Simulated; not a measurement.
**SiNi: which magnetic order is lowest**

A self-consistent run ends on one state, which hangs on the start. Several orders of SiNi are therefore started and their energies compared.

Program: an electronic-structure code. Level of theory: PBE; plane-wave spin-polarised DFT, collinear, PAW, self-consistent single point; PAW set soft_1. Results are calculated unless marked as measured.

This is a report of a sequence of runs, with most program output left out.

## (1) The structure

The structure is orthorhombic, space group Pnma (No. 62). The conventional cell has a = 5.173 Å, b = 3.338 Å, c = 5.605 Å, α = 90.00°, β = 90.00°, γ = 90.00°. Nearest to Si lie 6 Ni at 2.28 to 2.40 Å. Nearest to Ni lie 6 Si at 2.28 to 2.40 Å. Farther neighbours are not listed.

## (2) Start 1: ferro ++++

The first start has every moment pointing the same way.

input.yaml reads:

```yaml
crystal:
  lattice:
    - [5.1731, 0.0, 0.0]
    - [0.0, 3.3381, 0.0]
    - [0.0, 0.0, 5.6049]
  atoms:
    - { symbol: Si, position: [0.32128, 0.75, 0.0825] }
    - { symbol: Si, position: [0.17872, 0.25, 0.5825] }
    - { symbol: Si, position: [0.82128, 0.75, 0.4175] }
    - { symbol: Si, position: [0.67872, 0.25, 0.9175] }
    - { symbol: Ni, position: [0.00779, 0.25, 0.18752], spin: 1.0 }
    - { symbol: Ni, position: [0.49221, 0.75, 0.68752], spin: 1.0 }
    - { symbol: Ni, position: [0.50779, 0.25, 0.31248], spin: 1.0 }
    - { symbol: Ni, position: [0.99221, 0.75, 0.81248], spin: 1.0 }
magnetization:
  spin_polarized: true
kpoints:
  mp_grid: { grid: [6, 10, 6] }
hamiltonian:
  xc: pbe
  pseudopotentials: { kind: paw, paw: { folder: soft_1 } }
scf:
  occupations: { method: fermi_dirac, width: 0.05 }
  lower_state_search: "off"
checkpoint:
  write: ground.run
  compress: false
  write_wavefunctions: false
  write_every: 100000
```

On the command line:

```
> dft run input.yaml --threads 4 --pin off --max-ram 15360MiB --backend cpu --events-out ev --progress --plain --runs-dir out
```

Wall time 21 s (4 threads of Arm Neoverse V2, shared host); peak memory 0.87 GiB.

The site moment vanishes on all atoms.

The run ends non-magnetic by the rule used here (no moment over 0.15 μB; the largest is 0.000).

## (3) Order 2, typed as antiferro +−−+

Opposed moments come next; the k mesh has the same density, so that energies compare.

input.yaml, the sections that differ from step 2:

```yaml
crystal:
  lattice:
    - [5.1731, 0.0, 0.0]
    - [0.0, 3.3381, 0.0]
    - [0.0, 0.0, 5.6049]
  atoms:
    - { symbol: Si, position: [0.32128, 0.75, 0.0825] }
    - { symbol: Si, position: [0.17872, 0.25, 0.5825] }
    - { symbol: Si, position: [0.82128, 0.75, 0.4175] }
    - { symbol: Si, position: [0.67872, 0.25, 0.9175] }
    - { symbol: Ni, position: [0.00779, 0.25, 0.18752], spin: 1.0 }
    - { symbol: Ni, position: [0.49221, 0.75, 0.68752], spin: -1.0 }
    - { symbol: Ni, position: [0.50779, 0.25, 0.31248], spin: -1.0 }
    - { symbol: Ni, position: [0.99221, 0.75, 0.81248], spin: 1.0 }
output:
  write_density: true
  write_potential: true
  elf: true
  volumetric_format: npy
# magnetization, kpoints, hamiltonian, scf, checkpoint: as in step 2
```

Elapsed: 31 s, on 4 threads; peak memory 1 GiB; 2.1 min of CPU time.

The site moment vanishes on all atoms.

The run ends non-magnetic by the rule used here (no moment over 0.15 μB; the largest is 0.000).

Valence density in the ac plane at fractional y = 0.250, with atoms of Si and Ni within 0.2 Å of it. It is the smooth field of the valence electrons, not physical close to the nuclei.

Ten steps, logarithmic in the rise over the least value, from '0' (0 e/Å³) to '9' (39 e/Å³), each cell a mean:
```
00000001000110
00000001000110
00000001100100
00000000000000
11001000000000
10001100000000
10001100000000
11111111100000
11111245410000
21111389720011
64101489731125
97311256410148
97300112111138
53100001111124
11000001111111
```
Columns run along a (5.2 Å), rows up along c (5.6 Å). Atoms in or near the plane, at fractional coordinates: Si at (0.18, 0.58), Si at (0.68, 0.92), Ni at (0.01, 0.19), Ni at (0.51, 0.31).

ELF in the ac plane at fractional y = 0.250, with atoms of Si and Ni within 0.2 Å of it. It is the smooth field of the valence electrons, not physical close to the nuclei.

Values, 15 rows by 14 columns, each cell a mean:
```
0.24 0.19 0.15 0.10 0.08 0.13 0.34 0.49 0.36 0.41 0.41 0.59 0.66 0.42
0.25 0.20 0.16 0.10 0.07 0.13 0.35 0.52 0.39 0.42 0.39 0.53 0.62 0.42
0.30 0.35 0.34 0.25 0.18 0.20 0.36 0.59 0.58 0.44 0.41 0.53 0.50 0.34
0.48 0.58 0.54 0.46 0.41 0.33 0.33 0.47 0.58 0.54 0.45 0.40 0.33 0.33
0.59 0.57 0.44 0.40 0.53 0.50 0.34 0.30 0.34 0.33 0.24 0.18 0.20 0.36
0.52 0.39 0.43 0.39 0.53 0.62 0.42 0.26 0.20 0.16 0.10 0.07 0.13 0.35
0.50 0.37 0.41 0.41 0.59 0.65 0.41 0.23 0.19 0.16 0.10 0.08 0.14 0.34
0.59 0.59 0.50 0.55 0.67 0.49 0.23 0.17 0.17 0.19 0.19 0.17 0.21 0.38
0.48 0.62 0.67 0.66 0.52 0.27 0.28 0.38 0.26 0.20 0.25 0.28 0.29 0.34
0.24 0.29 0.40 0.46 0.29 0.24 0.65 0.88 0.53 0.20 0.24 0.31 0.23 0.21
0.43 0.26 0.18 0.27 0.22 0.23 0.69 0.91 0.55 0.19 0.23 0.24 0.18 0.32
0.92 0.55 0.19 0.23 0.24 0.18 0.31 0.43 0.26 0.18 0.27 0.21 0.23 0.69
0.89 0.53 0.20 0.24 0.31 0.23 0.20 0.23 0.29 0.40 0.46 0.29 0.24 0.65
0.36 0.25 0.19 0.25 0.28 0.29 0.35 0.49 0.64 0.68 0.67 0.53 0.26 0.26
0.16 0.17 0.19 0.19 0.17 0.21 0.38 0.60 0.60 0.49 0.55 0.68 0.49 0.22
```
Columns run along a (5.2 Å), rows up along c (5.6 Å). Atoms in or near the plane, at fractional coordinates: Si at (0.18, 0.58), Si at (0.68, 0.92), Ni at (0.01, 0.19), Ni at (0.51, 0.31).

## (4) Start 3: antiferro ++−−

A self-consistent run from these starting moments shows which magnetic state they lead to.

input.yaml, the sections that differ from step 3:

```yaml
crystal:
  lattice:
    - [5.1731, 0.0, 0.0]
    - [0.0, 3.3381, 0.0]
    - [0.0, 0.0, 5.6049]
  atoms:
    - { symbol: Si, position: [0.32128, 0.75, 0.0825] }
    - { symbol: Si, position: [0.17872, 0.25, 0.5825] }
    - { symbol: Si, position: [0.82128, 0.75, 0.4175] }
    - { symbol: Si, position: [0.67872, 0.25, 0.9175] }
    - { symbol: Ni, position: [0.00779, 0.25, 0.18752], spin: 1.0 }
    - { symbol: Ni, position: [0.49221, 0.75, 0.68752], spin: 1.0 }
    - { symbol: Ni, position: [0.50779, 0.25, 0.31248], spin: -1.0 }
    - { symbol: Ni, position: [0.99221, 0.75, 0.81248], spin: -1.0 }
# magnetization, kpoints, hamiltonian, scf, checkpoint: as in step 3
# output: removed
```

Run time: 39 s. Hardware: 4 threads; peak memory 0.88 GiB; 2.5 min of CPU time.

The site moment vanishes on all atoms.

The run ends non-magnetic by the rule used here (no moment over 0.15 μB; the largest is 0.000).

## (5) Order 4, typed as antiferro +−+−

The density is converged from the given moments; the state reached depends on that start.

Edit input.yaml of step 4 so:

```diff
@@ -11,4 +11,4 @@
     - { symbol: Ni, position: [0.00779, 0.25, 0.18752], spin: 1.0 }
-    - { symbol: Ni, position: [0.49221, 0.75, 0.68752], spin: 1.0 }
-    - { symbol: Ni, position: [0.50779, 0.25, 0.31248], spin: -1.0 }
+    - { symbol: Ni, position: [0.49221, 0.75, 0.68752], spin: -1.0 }
+    - { symbol: Ni, position: [0.50779, 0.25, 0.31248], spin: 1.0 }
     - { symbol: Ni, position: [0.99221, 0.75, 0.81248], spin: -1.0 }
```

Elapsed: 38 s, on 4 threads; peak memory 0.88 GiB.

The run ends non-magnetic by the rule used here (no moment over 0.15 μB; the largest is 0.000).

## (6) Outcome

| Quantity | Value |
| --- | --- |
| lowest state found | non-magnetic |
| starts that kept a moment | 0 of 4 |

In words: None of the 4 starts keeps a moment, so these runs find no magnetism at this level; orders in larger cells may still exist. The runs' energies spread over under 0.001 meV an atom.

To bear in mind: Only free energies at a smearing of 0.05 eV are compared; with states at the Fermi level the differences shift at zero width. Only 1 distinct end states were reached, which is no proof of the ground state: further patterns and wavevectors are not in the ranking. The cell is a database entry; whether it is the phase that this substance takes at low temperature was not checked, so the results belong to this structure alone. The program's own search for lower states was off in the run that this rests on.

[Logs and program files are shortened in this print: banners, set-up blocks, solver, clock and traceback lines can be left out without a mark of their own.]

[Logs are printed without paths, hosts, clocks, repeated set-up lines and the standing remarks that a program may print on its own settings, such as how far it seeks lower states.]

[Hosts, paths, dates, database ids (printed as entryN), source tags and the programs' standing remarks are cut or masked in the printed files.]

[Where a cell is said to come from a database of computed structures, the database is the Materials Project.]
